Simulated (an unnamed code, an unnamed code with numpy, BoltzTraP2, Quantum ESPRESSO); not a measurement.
# NiO2: Seebeck coefficient, 300 K against p-type doping, fitted and tested on a withheld row

System: NiO2, 1 Ni and 2 O in the cell, space group P-3m1. Cell as run: a = 2.785, b = 2.785, c = 4.777 Å, angles 90.0, 90.0, 120.0°, 3 atoms.

Method: DFT PBEsol, scalar-relativistic, plane waves, PseudoDojo norm-conserving pseudopotentials (Quantum ESPRESSO 7.5 and the unnamed code). This run has no spin polarisation, although Ni can carry a moment. Semilocal functionals usually give gaps that are too small, and light masses that are too light along with them. The run has no spin, although the cell holds d or f elements that can carry moments.

Boltzmann transport in rigid bands with a constant relaxation time, without phonon drag. Mean of the diagonal.

Results; the value marked ? is withheld:

```tsv
p-type doping (cm⁻³)	Seebeck coefficient, 300 K (μV/K)
1.000e17	?
1.000e18	761.1
3.000e18	666.5
1.000e19	562.7
3.000e19	468.0
1.000e20	364.3
3.000e20	269.9
1.000e21	167.8
```

Q: What Seebeck coefficient, 300 K should the row at p-type doping = 1.000e17 cm⁻³ hold? Fit a suitable law to the other rows.

**Law.** For a non-degenerate semiconductor the Seebeck coefficient moves by (k/e) ln 10 = 198 μV/K for each decade of carriers, a straight line in log10 n. Only rows with |S| over 200 μV/K (a picked bound, near the onset of degeneracy) and past any maximum of |S| are used. In symbols, S = c0 + c1 log10 n, with Seebeck coefficient, 300 K in μV/K.

**Fit.** Least squares on 6 rows: the means are 19.2385 for log10 n and 515.417 for the value; the sums about the means are Sxx = 4.34129 and Sxy = -861.062. So c1 = Sxy/Sxx = -198.342 and c0 = 515.417 − c1 × 19.2385 = 4331.23.

```tsv
p-type doping (cm⁻³)	log10 n	computed	fit	computed − fit
1.000e18	18	761.1	761.07	0.03
3.000e18	18.477	666.5	666.46	0.04
1.000e19	19	562.7	562.73	-0.03
3.000e19	19.477	468.0	468.12	-0.12
1.000e20	20	364.3	364.39	-0.09
3.000e20	20.477	269.9	269.78	0.12
```

The slope is -198 μV/K a decade, 100 % of the non-degenerate 198.

**Prediction.** At p-type doping = 1.000e17 cm⁻³, log10 n = 17, so the law predicts 959.42 μV/K. The computed value is 959.5 μV/K, 0.08 above the prediction (under 0.1 % of it). The row lies beyond the fitted rows, so this is an extrapolation. The miss is about equal to the rms residual of the fit, 0.08.

Measured cost of this study's runs, whether or not they are used above (unnamed code, PBEsol, NiO2, 3 atoms, cutoff 1333.4 eV), all on 4 threads of Arm Neoverse V2, shared host:

| run | k-mesh | dense mesh | runs | wall time |
| --- | --- | --- | --- | --- |
| SCF | 9×9×4 | – | 1 | 2 s |
| relaxation of atoms | 12×12×6 | – | 1 | 6.7 s |
| SCF, dense-mesh levels and bands, from a saved state | 12×12×6 | 18×18×8 | 1 | 9.2 s |
| SCF and states at listed k-points, from a saved state | 12×12×6 | – | 3 | 3.8 to 6 s each |

[Launcher and loader lines and one remark on files are left out of these logs.]

[Logs are printed without paths, hosts, clocks, repeated set-up lines and the standing remarks that a program may print on its own settings, such as how far it seeks lower states.]

[Hosts, paths, dates, database ids (printed as entryN), source tags and the programs' standing remarks are cut or masked in the printed files.]
